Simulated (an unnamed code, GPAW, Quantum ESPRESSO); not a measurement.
# Angle-resolved view of the (001) face of hcp Zn (4-atom slab), part 4 of 7

Aim: the bands that angle-resolved photoemission would see on the (001) face of hcp Zn (4-atom slab), and the vacuum level.

unnamed code, Quantum ESPRESSO 7.5 and GPAW 26.7.0; DFT, PBE, plane-wave PAW, default files, scalar-relativistic (the session's first sound run).

So far, work function, upper face (eV): step 3 (relaxing the atoms, PBE) 3.85; step 4 (bands by layer, PBE) 4.14; step 6 (Quantum ESPRESSO: planar potential) 4.14.

### Step 7. Projected DOS and spectra

Level of this step: DFT, PBE, plane waves, ultrasoft GBRV pseudopotentials, scalar-relativistic (Quantum ESPRESSO).

projwfc.x splits the states by atom and shell, which the spectra need, since each shell has its own cross section.

Input file projwfc.in:

```
&projwfc
  prefix = 'pes'
  outdir = './tmp'
  filpdos = 'pes'
  ngauss = 0
  degauss = 0.01102
  DeltaE = 0.05
  Emin = -26.77
  Emax = 15.23
/
```

Launch:

```console
OMP_NUM_THREADS=1 mpirun -n 8 projwfc.x -in projwfc.in > projwfc.out
```

What it wrote:

```text
[banner, memory and clock lines left out]
Program PROJWFC v.7.5 starts

          URL

     ./tmp/pes.save/

     IMPORTANT: XC functional enforced from input :
     Exchange-correlation= PBE
                           (   1   4   3   4   0   0   0)
     Any further DFT definition will be discarded
     Please, verify this is what you really want

     negative rho (up, down):  5.431E-04 0.000E+00

     Gaussian broadening (read from input): ngauss,degauss=   0    0.011020

     Calling projwave ....
     one sub-group per band group will be used

     linear algebra parallelized on   4 procs

  Problem Sizes
  natomwfc =           52
  nx       =           26
  nbnd     =           48
  nkstot   =           37
  npwx     =          543
  nkb      =           72

     Atomic states used for projection
     (read from pseudopotential files):

     state #   1: atom   1 (Zn ), wfc  1 (l=0 m= 1)
     state #   2: atom   1 (Zn ), wfc  2 (l=1 m= 1)
     state #   3: atom   1 (Zn ), wfc  2 (l=1 m= 2)
     state #   4: atom   1 (Zn ), wfc  2 (l=1 m= 3)
     state #   5: atom   1 (Zn ), wfc  3 (l=2 m= 1)
     state #   6: atom   1 (Zn ), wfc  3 (l=2 m= 2)
     state #   7: atom   1 (Zn ), wfc  3 (l=2 m= 3)
     state #   8: atom   1 (Zn ), wfc  3 (l=2 m= 4)
     state #   9: atom   1 (Zn ), wfc  3 (l=2 m= 5)
     state #  10: atom   1 (Zn ), wfc  4 (l=0 m= 1)
     state #  11: atom   1 (Zn ), wfc  5 (l=1 m= 1)
     state #  12: atom   1 (Zn ), wfc  5 (l=1 m= 2)
     state #  13: atom   1 (Zn ), wfc  5 (l=1 m= 3)
     state #  14: atom   2 (Zn ), wfc  1 (l=0 m= 1)
     state #  15: atom   2 (Zn ), wfc  2 (l=1 m= 1)
     state #  16: atom   2 (Zn ), wfc  2 (l=1 m= 2)
[...]
state #  45: atom   4 (Zn ), wfc  3 (l=2 m= 2)
     state #  46: atom   4 (Zn ), wfc  3 (l=2 m= 3)
     state #  47: atom   4 (Zn ), wfc  3 (l=2 m= 4)
     state #  48: atom   4 (Zn ), wfc  3 (l=2 m= 5)
     state #  49: atom   4 (Zn ), wfc  4 (l=0 m= 1)
     state #  50: atom   4 (Zn ), wfc  5 (l=1 m= 1)
     state #  51: atom   4 (Zn ), wfc  5 (l=1 m= 2)
     state #  52: atom   4 (Zn ), wfc  5 (l=1 m= 3)

 k =   0.0000000000  0.0000000000  0.0000000000
==== e(   1) =  -123.23428 eV ====
     psi = 0.483*[#  14]+0.483*[#  27]+0.007*[#  24]+0.007*[#  37]+0.007*[#  11]
          +0.007*[#  50]+0.002*[#  10]+0.002*[#  49]+0.001*[#  23]+0.001*[#  36]

    |psi|^2 = 1.000
==== e(   2) =  -123.23385 eV ====
     psi = 0.486*[#  14]+0.486*[#  27]+0.009*[#  24]+0.009*[#  37]+0.005*[#  11]
          +0.005*[#  50]
    |psi|^2 = 1.000
==== e(   3) =  -123.02767 eV ====
     psi = 0.489*[#   1]+0.489*[#  40]+0.008*[#  24]+0.008*[#  37]+0.002*[#  23]
          +0.002*[#  36]+0.001*[#  10]+0.001*[#  49]
    |psi|^2 = 1.000
==== e(   4) =  -123.02767 eV ====
     psi = 0.487*[#   1]+0.487*[#  40]+0.012*[#  24]+0.012*[#  37]
    |psi|^2 = 1.000
==== e(   5) =   -77.38827 eV ====
     psi = 0.499*[#  15]+0.499*[#  28]+0.001*[#  24]+0.001*[#  37]
    |psi|^2 = 1.000
==== e(   6) =   -77.38233 eV ====
     psi = 0.499*[#  15]+0.499*[#  28]
    |psi|^2 = 1.000
==== e(   7) =   -77.37017 eV ====
     psi = 0.248*[#  16]+0.248*[#  17]+0.248*[#  29]+0.248*[#  30]+0.002*[#  25]
          +0.002*[#  26]+0.002*[#  38]+0.002*[#  39]
    |psi|^2 = 1.000
==== e(   8) =   -77.37017 eV ====
     psi = 0.248*[#  16]+0.248*[#  17]+0.248*[#  29]+0.248*[#  30]+0.002*[#  25]
          +0.002*[#  26]+0.002*[#  38]+0.002*[#  39]
    |psi|^2 = 1.000
==== e(   9) =   -77.36948 eV ====
     psi = 0.249*[#  16]+0.249*[#  17]+0.249*[#  29]+0.249*[#  30]+0.001*[#  25]
          +0.001*[#  26]+0.001*[#  38]+0.001*[#  39]
    |psi|^2 = 1.000
==== e(  10) =   -77.36948 eV ====
     psi = 0.249*[#  16]+0.249*[#  17]+0.249*[#  29]+0.249*[#  30]+0.001*[#  25]
          +0.001*[#  26]+0.001*[#  38]+0.001*[#  39]
    |psi|^2 = 1.000
==== e(  11) =   -77.19303 eV ====
     psi = 0.499*[#   2]+0.499*[#  41]
    |psi|^2 = 1.000
==== e(  12) =   -77.19302 eV ====
     psi = 0.499*[#   2]+0.499*[#  41]
    |psi|^2 = 1.000
==== e(  13) =   -77.15783 eV ====
     psi = 0.249*[#   3]+0.249*[#   4]+0.249*[#  42]+0.249*[#  43]+0.001*[#  12]
          +0.001*[#  13]+0.001*[#  51]+0.001*[#  52]
    |psi|^2 = 1.000
==== e(  14) =   -77.15783 eV ====
     psi = 0.249*[#   3]+0.249*[#   4]+0.249*[#  42]+0.249*[#  43]+0.001*[#  12]
          +0.001*[#  13]+0.001*[#  51]+0.001*[#  52]
    |psi|^2 = 1.000
==== e(  15) =   -77.15783 eV ====
     psi = 0.249*[#   3]+0.249*[#   4]+0.249*[#  42]+0.249*[#  43]+0.001*[#  12]
          +0.001*[#  13]+0.001*[#  51]+0.001*[#  52]
    |psi|^2 = 1.000
==== e(  16) =   -77.15783 eV ====
     psi = 0.249*[#   3]+0.249*[#   4]+0.249*[#  42]+0.249*[#  43]+0.001*[#  12]
          +0.001*[#  13]+0.001*[#  51]+0.001*[#  52]
    |psi|^2 = 1.000
[...]
psi = 0.307*[#  23]+0.307*[#  36]+0.110*[#  10]+0.110*[#  49]+0.052*[#  11]
          +0.052*[#  50]+0.013*[#  24]+0.013*[#  37]+0.008*[#  14]+0.008*[#  27]
          +0.007*[#  18]+0.007*[#  31]+0.001*[#   1]+0.001*[#  40]
[...]
psi = 0.162*[#  10]+0.162*[#  49]+0.150*[#  24]+0.150*[#  37]+0.093*[#  23]
          +0.093*[#  36]+0.042*[#  18]+0.042*[#  31]+0.025*[#   5]+0.025*[#  44]
          +0.018*[#  11]+0.018*[#  50]+0.005*[#   1]+0.005*[#  40]+0.004*[#  14]
          +0.004*[#  27]
[...]
psi = 0.200*[#   5]+0.200*[#  44]+0.127*[#  10]+0.127*[#  49]+0.095*[#  18]
          +0.095*[#  31]+0.060*[#  24]+0.060*[#  37]+0.013*[#  23]+0.013*[#  36]
          +0.002*[#   1]+0.002*[#  40]+0.002*[#  11]+0.002*[#  50]
[...]
psi = 0.272*[#  18]+0.272*[#  31]+0.126*[#   5]+0.126*[#  44]+0.061*[#  10]
          +0.061*[#  49]+0.034*[#  23]+0.034*[#  36]+0.005*[#  11]+0.005*[#  50]
          +0.002*[#  24]+0.002*[#  37]
[...]
psi = 0.364*[#  18]+0.364*[#  31]+0.123*[#   5]+0.123*[#  44]+0.005*[#  23]
          +0.005*[#  36]+0.004*[#  24]+0.004*[#  37]+0.003*[#  11]+0.003*[#  50]

[...]
+0.002*[#  20]+0.002*[#  32]+0.002*[#  33]+0.001*[#   6]+0.001*[#   7]
          +0.001*[#  45]+0.001*[#  46]
[...]
+0.002*[#  20]+0.002*[#  32]+0.002*[#  33]+0.001*[#   6]+0.001*[#   7]
          +0.001*[#  45]+0.001*[#  46]
[...]
+0.003*[#  20]+0.003*[#  32]+0.003*[#  33]+0.002*[#   8]+0.002*[#   9]
          +0.002*[#  47]+0.002*[#  48]
[...]
+0.003*[#  20]+0.003*[#  32]+0.003*[#  33]+0.002*[#   8]+0.002*[#   9]
          +0.002*[#  47]+0.002*[#  48]
[...]
+0.037*[#  37]+0.010*[#  10]+0.010*[#  49]+0.010*[#  23]+0.010*[#  36]
          +0.005*[#  11]+0.005*[#  50]
[...]
+0.003*[#  34]+0.003*[#  35]+0.002*[#  18]+0.002*[#  31]
[...]
+0.003*[#  35]
[...]
+0.002*[#  35]
[...]
+0.003*[#   1]+0.003*[#  40]+0.001*[#  14]+0.001*[#  27]
[...]
+0.001*[#  52]
[...]
+0.001*[#  12]+0.001*[#  13]+0.001*[#  51]+0.001*[#  52]
[...]
+0.001*[#  12]+0.001*[#  13]+0.001*[#  51]+0.001*[#  52]
[...]
k =   0.0000000000  0.1283000598  0.0000000000
[...]
psi = 0.498*[#  15]+0.498*[#  28]
[...]
psi = 0.498*[#  15]+0.498*[#  28]
[...]
psi = 0.249*[#  16]+0.249*[#  17]+0.249*[#  29]+0.249*[#  30]
[...]
psi = 0.499*[#   2]+0.499*[#  41]
[...]
psi = 0.499*[#   2]+0.499*[#  41]
[...]
psi = 0.249*[#   3]+0.249*[#   4]+0.249*[#  42]+0.249*[#  43]
[...]
psi = 0.249*[#   3]+0.249*[#   4]+0.249*[#  42]+0.249*[#  43]
[...]
+0.003*[#  21]+0.003*[#  22]+0.003*[#  34]+0.003*[#  35]
[...]
+0.002*[#  51]+0.002*[#  52]+0.001*[#  18]+0.001*[#  31]
[...]
+0.001*[#  12]+0.001*[#  13]+0.001*[#  51]+0.001*[#  52]
[...]
+0.002*[#  12]+0.002*[#  13]+0.002*[#  51]+0.002*[#  52]
[...]
k =   0.0000000000  0.1924500897  0.0000000000
[...]
psi = 0.497*[#  15]+0.497*[#  28]
[...]
psi = 0.499*[#   2]+0.499*[#  41]
[...]
psi = 0.499*[#   2]+0.499*[#  41]
[...]
psi = 0.250*[#   3]+0.250*[#   4]+0.250*[#  42]+0.250*[#  43]
[...]
psi = 0.250*[#   3]+0.250*[#   4]+0.250*[#  42]+0.250*[#  43]
[...]
k =   0.0000000000  0.2566001197  0.0000000000
[...]
psi = 0.249*[#  16]+0.249*[#  17]+0.249*[#  29]+0.249*[#  30]
[...]
psi = 0.500*[#   2]+0.500*[#  41]
[...]
psi = 0.499*[#   2]+0.499*[#  41]
[...]
psi = 0.250*[#   3]+0.250*[#   4]+0.250*[#  42]+0.250*[#  43]
[...]
psi = 0.250*[#   3]+0.250*[#   4]+0.250*[#  42]+0.250*[#  43]
[...]
psi = 0.249*[#   3]+0.249*[#   4]+0.249*[#  42]+0.249*[#  43]
[...]
psi = 0.249*[#   3]+0.249*[#   4]+0.249*[#  42]+0.249*[#  43]
[...]
k =   0.0000000000  0.3207501496  0.0000000000
[...]
psi = 0.249*[#  16]+0.249*[#  17]+0.249*[#  29]+0.249*[#  30]
[...]
psi = 0.500*[#   2]+0.500*[#  41]
[...]
psi = 0.500*[#   2]+0.500*[#  41]
[...]
+0.002*[#  38]+0.002*[#  39]
[...]
k =   0.0000000000  0.3849001795  0.0000000000
[...]
psi = 0.500*[#   2]+0.500*[#  41]
[...]
psi = 0.500*[#   2]+0.500*[#  41]
[...]
+0.001*[#  24]+0.001*[#  37]+0.001*[#  51]+0.001*[#  52]
[...]
+0.001*[#  25]+0.001*[#  26]+0.001*[#  38]+0.001*[#  39]
[...]
[... cut ...]
  36]+0.073*[#  12]
[...]
+0.015*[#  38]+0.015*[#  39]+0.006*[#  23]+0.006*[#  36]
[...]
k =   0.2222222222  0.4490502094  0.0000000000
[...]
+0.001*[#  13]+0.001*[#  51]+0.001*[#  52]
[...]
psi = 0.500*[#   2]+0.500*[#  41]
[...]
psi = 0.500*[#   2]+0.500*[#  41]
[...]
psi = 0.250*[#   3]+0.250*[#   4]+0.250*[#  42]+0.250*[#  43]
[...]
psi = 0.250*[#   3]+0.250*[#   4]+0.250*[#  42]+0.250*[#  43]
[...]
psi = 0.250*[#   3]+0.250*[#   4]+0.250*[#  42]+0.250*[#  43]
[...]
psi = 0.250*[#   3]+0.250*[#   4]+0.250*[#  42]+0.250*[#  43]
[...]
+0.001*[#  49]+0.001*[#  50]
[...]
+0.003*[#  36]+0.001*[#  24]+0.001*[#  37]
[...]
+0.001*[#  10]+0.001*[#  49]+0.001*[#  11]+0.001*[#  50]
[...]
+0.002*[#  26]+0.002*[#  38]+0.002*[#  39]
[...]
+0.002*[#  36]+0.001*[#  24]+0.001*[#  37]
[...]
+0.003*[#  36]+0.001*[#  10]+0.001*[#  49]
[...]
+0.001*[#  36]+0.001*[#  24]+0.001*[#  37]
[...]
+0.001*[#  23]+0.001*[#  36]
[...]
+0.001*[#  38]+0.001*[#  39]
[...]
+0.002*[#  20]+0.002*[#  32]+0.002*[#  33]+0.002*[#  49]
[...]
+0.001*[#  10]+0.001*[#  49]
[...]
+0.001*[#  52]
[...]
+0.002*[#  45]+0.002*[#  46]+0.001*[#  14]+0.001*[#  27]
[...]
+0.001*[#  45]+0.001*[#  46]+0.001*[#   5]+0.001*[#  44]
[...]
+0.002*[#  35]
[...]
+0.002*[#  48]
[...]
+0.001*[#  14]+0.001*[#  27]
[...]
+0.001*[#  32]+0.001*[#  33]+0.001*[#  45]+0.001*[#  46]
[...]
+0.001*[#   1]+0.001*[#  40]
[...]
psi = 0.101*[#  10]+0.101*[#  49]+0.099*[#  12]+0.099*[#  13]+0.099*[#  51]
[...]
+0.036*[#  24]+0.036*[#  37]+0.025*[#  25]+0.025*[#  26]+0.025*[#  38]
          +0.025*[#  39]+0.002*[#   1]+0.002*[#   8]+0.002*[#   9]+0.002*[#  40]
          +0.002*[#  47]+0.002*[#  48]
[...]
psi = 0.122*[#  10]+0.122*[#  49]+0.080*[#  12]+0.080*[#  13]+0.080*[#  51]
          +0.080*[#  52]+0.063*[#  25]+0.063*[#  26]+0.063*[#  38]+0.063*[#  39]
          +0.046*[#  23]+0.046*[#  36]+0.017*[#  11]+0.017*[#  50]+0.006*[#  24]
          +0.006*[#  37]+0.001*[#   1]+0.001*[#  40]
[...]
psi = 0.275*[#  11]+0.275*[#  50]+0.042*[#  12]+0.042*[#  13]+0.042*[#  51]
          +0.042*[#  52]+0.025*[#  25]+0.025*[#  26]+0.025*[#  38]+0.025*[#  39]
          +0.019*[#  24]+0.019*[#  37]+0.018*[#  23]+0.018*[#  36]+0.007*[#  10]
          +0.007*[#  49]
[...]
psi = 0.115*[#  12]+0.115*[#  13]+0.115*[#  51]+0.115*[#  52]+0.095*[#  10]
          +0.095*[#  49]+0.040*[#  11]+0.040*[#  50]+0.035*[#  25]+0.035*[#  26]
          +0.035*[#  38]+0.035*[#  39]+0.021*[#  24]+0.021*[#  37]+0.010*[#  23]
          +0.010*[#  36]+0.002*[#   1]+0.002*[#  40]
[...]
k =   0.2222222222  0.5132002393  0.0000000000
[...]
psi = 0.496*[#  14]+0.496*[#  27]+0.002*[#  23]+0.002*[#  36]
    |psi|^2 = 1.000
==== e(   2) =  -123.23133 eV ====
     psi = 0.497*[#  14]+0.497*[#  27]+0.002*[#  23]+0.002*[#  36]
    |psi|^2 = 1.000
==== e(   3) =  -123.02498 eV ====
     psi = 0.497*[#   1]+0.497*[#  40]+0.002*[#  10]+0.002*[#  49]
    |psi|^2 = 1.000
==== e(   4) =  -123.02498 eV ====
     psi = 0.497*[#   1]+0.497*[#  40]+0.002*[#  10]+0.002*[#  49]
    |psi|^2 = 1.000
==== e(   5) =   -77.39338 eV ====
     psi = 0.247*[#  16]+0.247*[#  17]+0.247*[#  29]+0.247*[#  30]+0.005*[#  15]
          +0.005*[#  28]
    |psi|^2 = 1.000
==== e(   6) =   -77.39284 eV ====
     psi = 0.246*[#  16]+0.246*[#  17]+0.246*[#  29]+0.246*[#  30]+0.007*[#  15]
          +0.007*[#  28]
    |psi|^2 = 1.000
==== e(   7) =   -77.38393 eV ====
     psi = 0.203*[#  16]+0.203*[#  17]+0.203*[#  29]+0.203*[#  30]+0.093*[#  15]
          +0.093*[#  28]
    |psi|^2 = 1.000
==== e(   8) =   -77.38327 eV ====
     psi = 0.172*[#  16]+0.172*[#  17]+0.172*[#  29]+0.172*[#  30]+0.156*[#  15]
          +0.156*[#  28]
    |psi|^2 = 1.000
==== e(   9) =   -77.38216 eV ====
     psi = 0.296*[#  15]+0.296*[#  28]+0.102*[#
```

This step gave:

```yaml
share_of_occupied_states_in_no_projected_shell: 0.0018 of the occupied states in the window
dos_at_the_fermi_level: 0.8938 states/eV/cell
```

[end of part 4 of 7]

[Logs are printed without paths, hosts, clocks, repeated set-up lines and the standing remarks that a program may print on its own settings, such as how far it seeks lower states.]

[Hosts, paths, dates, database ids (printed as entryN), source tags and the programs' standing remarks are cut or masked in the printed files.]

[Maps of the electrostatic potential energy from the unnamed code leave out the sawtooth potential of an applied field or a dipole correction, so their vacuum need not be flat; work functions include it.]
